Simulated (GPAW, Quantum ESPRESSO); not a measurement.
# O K-edge XANES of Ca3GeO (Pm-3m), part 4 of 4

Do two independent programs agree on the O K edge of Ca3GeO (Pm-3m)? The same cell and functional are run with XSpectra and with GPAW.

Quantum ESPRESSO 7.5 and GPAW 26.7.0; core-hole supercells, plane-wave PAW LDA.

So far. Step 10 (Ground state of the crystal (GPAW)): The mesh shows no gap, so the system is treated as a metal and the core electron is put at the Fermi level (neutral cell). Step 11 (Spectrum without a core hole, O atom 5 (GPAW)): Main maxima below 24 eV (height): 1.8 eV (1.56), 5.5 eV (3.00), 8.0 eV (1.63) and 14.9 eV (0.94). 

### 13. Spectrum with XCH, O atom 5 (GPAW)

Level of this step: X-ray absorption from dipole matrix elements to empty bands, plane-wave PAW LDA (GPAW).

The holes are 6.7 Å apart. The excited electron is kept in the cell, where it fills the lowest empty states and screens the hole. After the field has converged, empty bands are computed with the density fixed and the dipole matrix elements are summed.

xas.py

```python
import numpy as np
from ase import Atoms
from ase.parallel import parprint, paropen
from gpaw import GPAW, PW, FermiDirac, Mixer, MixerDif, setup_paths
from gpaw.test import gen
setup_paths.insert(0, '.')
gen('O', name='fch1s', xcname='LDA', corehole=(1, 0, 1), write_xml=True)
from gpaw.mpi import world
world.barrier()

atoms = Atoms('Ge2Ca6O2',
    cell=[[4.728, 0, 4.728],
     [0, 4.728, 4.728],
     [-4.728, 0, 4.728]],
    scaled_positions=[[0, 0, 0],
     [0.5, 0, 0.5],
     [0.5, 0, 0],
     [0, 0, 0.5],
     [0, 0.5, 0],
     [0.5, 0.5, 0.5],
     [0, 0.5, 0.5],
     [0.5, 0.5, 0],
     [0.25, 0.5, 0.75],
     [0.75, 0.5, 0.25]],
    pbc=True)
atoms.calc = calc = GPAW(legacy_gpaw=True, mode=PW(500, force_complex_dtype=True), xc='LDA', setups={8: 'fch1s'},
    kpts={'size': (5, 5, 5), 'gamma': True}, occupations=FermiDirac(0.1),
    charge=-1, mixer=Mixer(0.1, 5, 50), maxiter=150,
    convergence={'density': 0.0001, 'eigenstates': 1e-6}, txt='scf.txt')
energy = atoms.get_potential_energy() + calc.get_reference_energy()
ef = calc.get_fermi_level()
out = dict(energy=energy, fermi=ef, forces=atoms.get_forces().tolist())
parprint(f'all-electron energy {energy:.4f} eV, Fermi level {ef:.4f} eV')
ev = np.array([[calc.get_eigenvalues(k, s) for k in range(len(calc.get_ibz_k_points()))] for s in range(calc.get_number_of_spins())])
out['homo'], out['lumo'], out['counts'] = ev[ev < ef].max(), ev[ev > ef].min(), sorted(set((ev < ef).sum((0, 2)).tolist()))
out['filled'] = (ev[:, 0] < ef).sum(1).tolist()

from ase.units import Ha
from gpaw.xas import dipole_matrix_elements
nb = int(calc.get_number_of_electrons() / 2) + 128
top, nb = nb, nb + 8 + nb // 12
nscf = calc.fixed_density(kpts={'size': (7, 7, 7), 'gamma': True}, nbands=nb,
    convergence={'bands': top, 'eigenstates': 1e-5}, maxiter=60, txt='nscf.txt')
cell = atoms.cell.array
ops = [cell.T @ U.T @ np.linalg.inv(cell.T) for U in nscf.wfs.kd.symmetry.op_scc]
E = np.arange(-6, 34, 0.1)
fwhm = np.interp(E, [4, 25], [0.9, 3.5])
Y, X, zero, highest = 0, 0, 1e9, 1e9
for spin in range(nscf.get_number_of_spins()):
    wfs = nscf.wfs
    A = dipole_matrix_elements(wfs.setups[8])
    eps = np.zeros((wfs.kd.nibzkpts, nb))
    d = np.zeros((3, A.shape[1], wfs.kd.nibzkpts, nb), complex)
    for kpt in wfs.kpt_u:
        if kpt.s == spin and 8 in kpt.P_ani:
            eps[kpt.k] = kpt.eps_n * Ha
            d[:, :, kpt.k] = (kpt.weight * wfs.nspins / 2) ** 0.5 * np.inner(A, kpt.P_ani[8])
    world.sum(eps)
    world.sum(d)
    T = np.einsum('amkn,bmkn->abkn', d, d.conj()).real
    T = sum(np.einsum('ai,ijkn,bj->abkn', R, T, R) for R in ops) / len(ops)
    empty = eps > ef
    zero, highest = min(zero, eps[empty].min()), min(highest, eps[:, top - 1].min())
    lines = [(eps, T, empty)] if spin == 0 else lines + [(eps, T, empty)]
for eps, T, empty in lines:
    f = np.einsum('aakn->akn', T).reshape(3, -1)
    x = eps.ravel() - zero
    w = np.interp(x, E, fwhm) / 2.35482
    g = np.exp(-0.5 * ((E[:, None] - x) / w) ** 2) / (w * (2 * np.pi) ** 0.5)
    Y = Y + (f * empty.ravel()) @ g.T
    X = X + (f * ~empty.ravel()) @ g.T
out.update(E=E.round(2).tolist(), xas=Y.tolist(), xes=X.tolist(), zero=zero, valid=highest - zero, nk=len(eps), nb=nb)
for i in range(0, len(E), 10):
    parprint(f'{E[i]:7.2f}', *(f'{v:10.3e}' for v in Y[:, i]))
import json
with paropen('out.json', 'w') as f:
    json.dump(out, f)
```

Launch:

```bash
$ OMP_NUM_THREADS=1 mpirun -n 4 gpaw python xas.py
```

Numbers of over 12 decimals in the logs are rounded to 6 here.

What it wrote:

```text
Input parameters:
  charge: -1
  convergence: {density: 0.0001,
                eigenstates: 1e-06}
  kpts: {gamma: True,
         size: (5, 5, 5)}
  maxiter: 150
  mixer: {backend: pulay,
          beta: 0.1,
          method: separate,
          nmaxold: 5,
          weight: 50}
  mode: {ecut: 500.0,
         force_complex_dtype: True,
         name: pw}
  occupations: {fixmagmom: False,
                name: fermi-dirac,
                width: 0.1}
  setups: {8: fch1s}

Initialize ...

[... PAW data sets ...]

Reference energy: -228339.261966  # eV

Spin-paired calculation

[... convergence settings ...]
Symmetries present (total): 24
  [... symmetry matrices ...]

125 k-points: 5 x 5 x 5 Monkhorst-Pack grid
10 k-points in the irreducible part of the Brillouin zone
       k-points in crystal coordinates                weights
   0:     0.00000000    0.00000000    0.00000000          1/125
   1:     0.20000000    0.20000000    0.00000000          8/125
   2:     0.20000000    0.20000000    0.20000000          6/125
   3:     0.40000000    0.20000000    0.00000000         12/125
   4:     0.40000000    0.20000000    0.40000000         24/125
   5:     0.40000000    0.40000000   -0.40000000         12/125
   6:     0.40000000    0.40000000   -0.20000000         24/125
   7:     0.40000000    0.40000000    0.00000000          8/125
   8:     0.40000000    0.40000000    0.20000000         24/125
   9:     0.40000000    0.40000000    0.40000000          6/125

Wave functions: Plane wave expansion
  Cutoff energy: 500.000 eV
  Number of coefficients (min, max): 5329, 5392
  Pulay-stress correction: 0.000000 eV/Ang^3 (de/decut=0.000000)
  Using FFTW library
  Wavefunction extrapolation:
    Improved wavefunction reuse through dual PAW basis

Occupation numbers: Fermi-Dirac:
  width: 0.1000  # eV

Eigensolver
   Davidson(niter=2)

Densities:
  Coarse grid: 35*35*35 grid
  Fine grid: 70*70*70 grid
  Total Charge: 0.000000

Density mixing:
  Method: separate
  Backend: pulay
  Linear mixing parameter: 0.1
  old densities: 5
  Width of damping distribution: 1.1
  Damping of long wavelength oscillations: 50

[... Hamiltonian set-up ...]
Number of atoms: 10
Number of atomic orbitals: 46
Number of bands in calculation: 46
Number of valence electrons: 81
Bands to converge: occupied

... initialized

Initializing position-dependent things.

Density initialized from atomic densities
Creating initial wave functions:
  46 bands from LCAO basis set

         O    Ca    O

         Ca         Ca
             Ge

              Ca
       Ca         Ca

             Ge

Atomic positions and initial magnetic moments

Positions:
   0 Ge     0.000000    0.000000    0.000000    ( 0.0000,  0.0000,  0.0000)
   1 Ge     0.000000    0.000000    4.728000    ( 0.0000,  0.0000,  0.0000)
   2 Ca     2.364000    0.000000    2.364000    ( 0.0000,  0.0000,  0.0000)
   3 Ca    -2.364000    0.000000    2.364000    ( 0.0000,  0.0000,  0.0000)
   4 Ca     0.000000    2.364000    2.364000    ( 0.0000,  0.0000,  0.0000)
   5 Ca     0.000000    2.364000    7.092000    ( 0.0000,  0.0000,  0.0000)
   6 Ca    -2.364000    2.364000    4.728000    ( 0.0000,  0.0000,  0.0000)
   7 Ca     2.364000    2.364000    4.728000    ( 0.0000,  0.0000,  0.0000)
   8 O     -2.364000    2.364000    7.092000    ( 0.0000,  0.0000,  0.0000)
   9 O      2.364000    2.364000    7.092000    ( 0.0000,  0.0000,  0.0000)

Unit cell:
           periodic     x           y           z      points  spacing
  1. axis:    yes    4.728000    0.000000    4.728000    35     0.1560
  2. axis:    yes    0.000000    4.728000    4.728000    35     0.1351
  3. axis:    yes   -4.728000    0.000000    4.728000    35     0.1560

  Lengths:   6.686402   6.686402   6.686402
  Angles:   60.000000  90.000000  60.000000

Effective grid spacing dv^(1/3) = 0.1702

iter:   1   -73.500558
iter:   2   -71.195215   -0.36  -1.13
iter:   3   -67.723269   -0.60  -1.23
iter:   4   -67.513229   -1.21  -1.41
iter:   5   -67.443630   -1.86  -1.51
iter:   6   -67.429387   -1.81  -1.83
iter:   7   -67.396073   -2.18  -2.26
iter:   8   -67.403918c  -2.43  -2.44
iter:   9   -67.415703c  -2.57  -2.65
iter:  10   -67.417796c  -2.88  -2.78
iter:  11   -67.422577c  -2.97  -3.09
iter:  12   -67.424686c  -3.41  -3.06
iter:  13   -67.426842c  -3.29  -3.03
iter:  14   -67.427823c  -3.64  -2.96
[...]
iter:  22   -67.446003c  -4.18  -3.41
iter:  23   -67.446034c  -4.47  -3.88
iter:  24   -67.446103c  -4.91  -3.75
iter:  25   -67.446130c  -5.08  -4.14c
iter:  26   -67.446143c  -5.32  -4.21c
iter:  27   -67.446156c  -5.29  -4.59c
iter:  28   -67.446168c  -5.23  -4.63c
iter:  29   -67.446181c  -5.34  -4.71c
iter:  30   -67.446186c  -5.66  -4.99c
iter:  31   -67.446189c  -5.72  -5.13c
iter:  32   -67.446193c  -5.55  -5.23c
iter:  33   -67.446196c  -5.78  -5.38c
iter:  34   -67.446198c  -5.85  -5.38c
iter:  35   -67.446200c  -5.67  -5.31c
iter:  36   -67.446201c  -5.98  -5.26c
iter:  37   -67.446202c  -6.07c -5.17c

Converged after 37 iterations.

Dipole moment: (-0.571071, -0.000000, 0.000000) |e|*Ang

Energy contributions relative to reference atoms: (reference = -228339.261966)

Kinetic:        +46.551403
Potential:      -29.831441
External:        +0.000000
XC:             -80.315964
Entropy (-ST):   -0.140998
Local:           -3.779702
SIC:             +0.000000
--------------------------
Free energy:    -67.516701
Extrapolated:   -67.446202

Showing only first 2 kpts
 Kpt  Band  Eigenvalues  Occupancy
  0    38      6.23203    1.99896
  0    39      6.23204    1.99896
  0    40      6.28181    1.99829
  0    41      6.28198    1.99828

  1    38      5.47814    2.00000
  1    39      5.47821    2.00000
  1    40      6.79299    1.75070
[...]
Fermi level: 6.98791

No gap
No difference between direct/indirect transitions

Forces in eV/Ang:
  0 Ge    0.00000    0.00000   -0.00000
  1 Ge    0.00000    0.00000    0.00000
  2 Ca   -0.00000   -0.91419   -0.00000
  3 Ca    0.00000    0.91419    0.00000
  4 Ca   -0.91419    0.00000   -0.00000
  5 Ca    0.91419   -0.00000    0.00000
  6 Ca    0.00000   -0.00000   -0.91419
  7 Ca    0.00000   -0.00000    0.91419
  8 O     0.00000    0.00000    0.00000
  9 O    -0.00000   -0.00000    0.00000
Scalar-relativistic atomic LDA calculation for O (Oxygen, Z=8)
Core hole in 1s state (1s occupation: 1.0)
300 radial gridpoints.
|------------------------------------------------|
|------------------------------------------------|
[... the atom generator's iteration count ...]

Energy contributions:
-------------------------
Kinetic:      +54.046737
XC:            -5.876031
Potential:   -102.458324
-------------------------
Total:        -54.287618

state      eigenvalue         ekin         rmax
-----------------------------------------------
1s^1.0 :   -21.731873    30.611423        0.127
2s^2.0 :    -1.594915     4.066245        0.801
2p^4.0 :    -1.067100     3.825706        0.682
-----------------------------------------------
(units: Bohr and Hartree)

Generating PAW setup
Kinetic energy of the core from tauc = 30.636371
Cutoffs:
rc(s)=1.300
rc(p)=1.130
rc(d)=1.170
rc(vbar)=1.300
rc(comp)=1.260
rc(nct)=1.300

Kinetic energy of the core states: 30.611423
Charge: 1.0
Core electrons: 1.0
Valence electrons: 6.0
Pseudo-core charge: 0.000198
Shape function alpha=6.299
Pseudo-electron charge 5.280306
state    eigenvalue         norm
--------------------------------
2s(2) :    -1.594915     1.065643
*s    :    -0.594915
2p(4) :    -1.067100     0.787205
*p    :    -0.067100
*d    :     0.000000
--------------------------------

Diagonalizing with gridspacing h=0.050

state   all-electron     PAW
-------------------------------
2s:      -1.594915    -1.596334
2p:      -1.067100    -1.073375
*d:                   -0.060686
*f:                   -0.013559
-------------------------------
all-electron energy -228406.7082 eV, Fermi level 6.9879 eV
[...]
31.00  4.689e-05  4.689e-05  4.689e-05
  32.00  4.369e-05  4.369e-05  4.369e-05
  33.00  3.693e-05  3.693e-05  3.693e-05
```

The O K spectrum, O atom 5, excited-electron core hole (neutral cell) (energy from the lowest empty level; intensity scaled to a mean of 1 over the first 20 eV):

```
E (eV)  intensity
 -2.00       0.00
 -1.25       0.00
 -0.50       0.10
  0.25       1.24
  1.00       1.90
  1.75       1.38
  2.50       0.83
  3.25       1.60
  4.00       2.90
  4.75       2.09
  5.50       0.93
  6.25       0.81
  7.00       1.18
  7.75       0.61
  8.50       0.27
  9.25       0.33
 10.00       0.46
 10.75       0.56
 11.50       0.65
 12.25       0.75
 13.00       0.90
 13.75       1.01
 14.50       0.98
 15.25       0.88
 16.00       0.78
 16.75       0.72
 17.50       0.71
 18.25       0.73
 19.00       0.81
 19.75       0.94
 20.50       1.05
 21.25       1.09
 22.00       1.07
 22.75       1.04
 23.50       1.01
 24.25       0.96
 25.00       0.90
 25.75       0.86
 26.50       0.85
 27.25       0.84
```

Main maxima below 24 eV (height): 0.8 eV (1.96), 3.9 eV (2.90), 6.9 eV (1.19), 14.0 eV (1.01) and 21.2 eV (1.09). 

The total-energy difference is 535.37 eV. With the free-atom term of -8.83 eV for this edge, the photon energy is 526.54 eV.

### 14. The two programs side by side

The line shapes differ (Lorentzian half width 0.4 eV up to 4 eV, rising linearly to 1.75 eV at 25 eV (not a setting of the program: the run's 0.4 eV curve was folded afterwards with a further Lorentzian above 4 eV), against Gaussian full width 0.9 eV up to 4 eV, rising linearly to 3.5 eV at 25 eV), so both get a further Gaussian of 1.5 eV full width before they are compared; the Lorentzian tails remain.

```
E (eV)  XSpectra  GPAW
 -2.00      0.12  0.00
 -1.25      0.23  0.06
 -0.50      0.55  0.39
  0.25      1.10  1.09
  1.00      1.44  1.54
  1.75      1.39  1.37
  2.50      1.36  1.24
  3.25      1.71  1.74
  4.00      2.09  2.27
  4.75      1.88  1.95
  5.50      1.34  1.25
  6.25      1.04  0.96
  7.00      0.94  0.92
  7.75      0.74  0.66
  8.50      0.56  0.40
  9.25      0.51  0.36
 10.00      0.55  0.45
 10.75      0.62  0.56
 11.50      0.69  0.65
 12.25      0.75  0.76
 13.00      0.83  0.88
 13.75      0.87  0.96
 14.50      0.87  0.96
 15.25      0.83  0.88
 16.00      0.78  0.79
 16.75      0.75  0.74
 17.50      0.74  0.72
 18.25      0.75  0.75
 19.00      0.78  0.83
 19.75      0.83  0.93
 20.50      0.87  1.03
 21.25      0.88  1.07
 22.00      0.86  1.06
 22.75      0.84  1.04
 23.50      0.82  1.01
 24.25      0.78  0.96
 25.00      0.74  0.91
 25.75      0.71  0.87
 26.50      0.70  0.85
 27.25      0.69  0.85
```

```
                                                                          XSpectra        GPAW
                                                k mesh of the spectrum       6×6×6       7×7×7
                                                           cutoff (eV)         680         500
highest intensity below 16 eV after the common broadening, eV (height)  4.2 (2.10)  4.1 (2.28)
                                    zero, corrected photon energy (eV)       526.3       526.5
                                    core time, hole field and spectrum      16 min           -
```

### 15. With and without the hole

XSpectra's curves. Both curves are counted from their own zero, so only the shift of weight within the empty states shows.

```
E (eV)  no hole   XCH
  -2.0     0.05  0.09
  -1.0     0.08  0.19
   0.0     0.18  0.88
   1.0     0.67  1.66
   2.0     1.32  1.33
   3.0     1.12  1.28
   4.0     0.98  2.50
   5.0     2.06  1.90
   6.0     2.49  0.81
   7.0     1.32  1.27
   8.0     1.75  0.54
   9.0     0.80  0.38
  10.0     0.50  0.54
  11.0     0.49  0.62
  12.0     0.56  0.70
  13.0     0.71  0.88
  14.0     0.83  1.05
  15.0     0.96  0.92
  16.0     0.90  0.74
  17.0     0.69  0.69
  18.0     0.59  0.81
  19.0     0.86  0.66
  20.0     0.63  0.98
  21.0     0.80  1.19
  22.0     1.12  0.83
  23.0     0.68  1.13
  24.0     0.82  0.98
  25.0     0.97  0.68
  26.0     0.87  0.72
  27.0     0.68  0.83
  28.0     0.81  0.78
  29.0     0.81  0.67
  30.0     0.65  0.69
  31.0     0.76  0.79
  32.0     0.79  0.72
```

With each curve scaled to its own mean, the area from −2 to 6 eV with the hole is 10.0 against 7.8, and the centre of weight from −1 to 20 eV moves by -0.6 eV: the hole pulls the absorber's empty states down.

### 16. What came out

| Quantity | Value |
| --- | --- |
| absorber and edge | O K, atom 5 of the ground-state input (counted from 1) |
| surroundings | 6 Ca at 2.36 Å (octahedral, site symmetry m-3m) |
| highest intensity below 16 eV (XSpectra, narrow line) | 3.9 eV above the zero, height 2.51 |
| photon energy of the zero, with the added terms | 526.3 eV (raw 535.2 eV; LDA puts this hole about 4 eV below PBE, itself good to a few eV) |

What this shows: The two programs agree closely: 9 % r.m.s. remains over the first 14 eV after a relative shift of 0.0 eV, and their photon-energy zeros differ by 0.2 eV. In XSpectra the O K edge of atom 5, with 6 Ca at 2.36 Å (octahedral, site symmetry m-3m), has its highest intensity of the first 16 eV at 3.9 eV above the zero, near 530 eV in photon energy (LDA puts this hole about 4 eV below PBE, itself good to a few eV), 2.5 times the mean level of the first 20 eV (Lorentzian half width 0.4 eV). In XSpectra: With each curve scaled to its own mean, the area from −2 to 6 eV with the hole is 10.0 against 7.8, and the centre of weight from −1 to 20 eV moves by -0.6 eV: the hole pulls the absorber's empty states down. In GPAW: With each curve scaled to its own mean, the area from −2 to 6 eV with the hole is 9.8 against 8.0, and the centre of weight from −1 to 20 eV moves by -0.4 eV: the hole pulls the absorber's empty states down. 3 further runs of this session are left out of this account as redundant. The unit cell's mesh shows no gap over 0.35 eV. That is right for a metallic compound; for a small-gap or correlated insulator it would be the fault of the functional or of the assumed magnetic order, and the hole would be screened too well. Lifetime broadening is put in by hand, and intensities beyond about 20 eV depend on it and on the partial waves. The structure is a published determination, not relaxed.

[Banner, clock and machine lines of the logs are left out without a mark of their own.]

[Logs are printed without paths, hosts, clocks, repeated set-up lines and the standing remarks that a program may print on its own settings, such as how far it seeks lower states.]

[Hosts, paths, dates, database ids (printed as entryN), source tags and the programs' standing remarks are cut or masked in the printed files.]

[Lists of maxima count a maximum above −3 eV only where it reaches 4 % of the highest in the window and stands out from its surroundings by 2 % of it (1.5 % where it reaches 55 %); shoulders and weaker maxima are passed over, and of the rest the first, up to two pre-edge ones and the few strongest are named.]
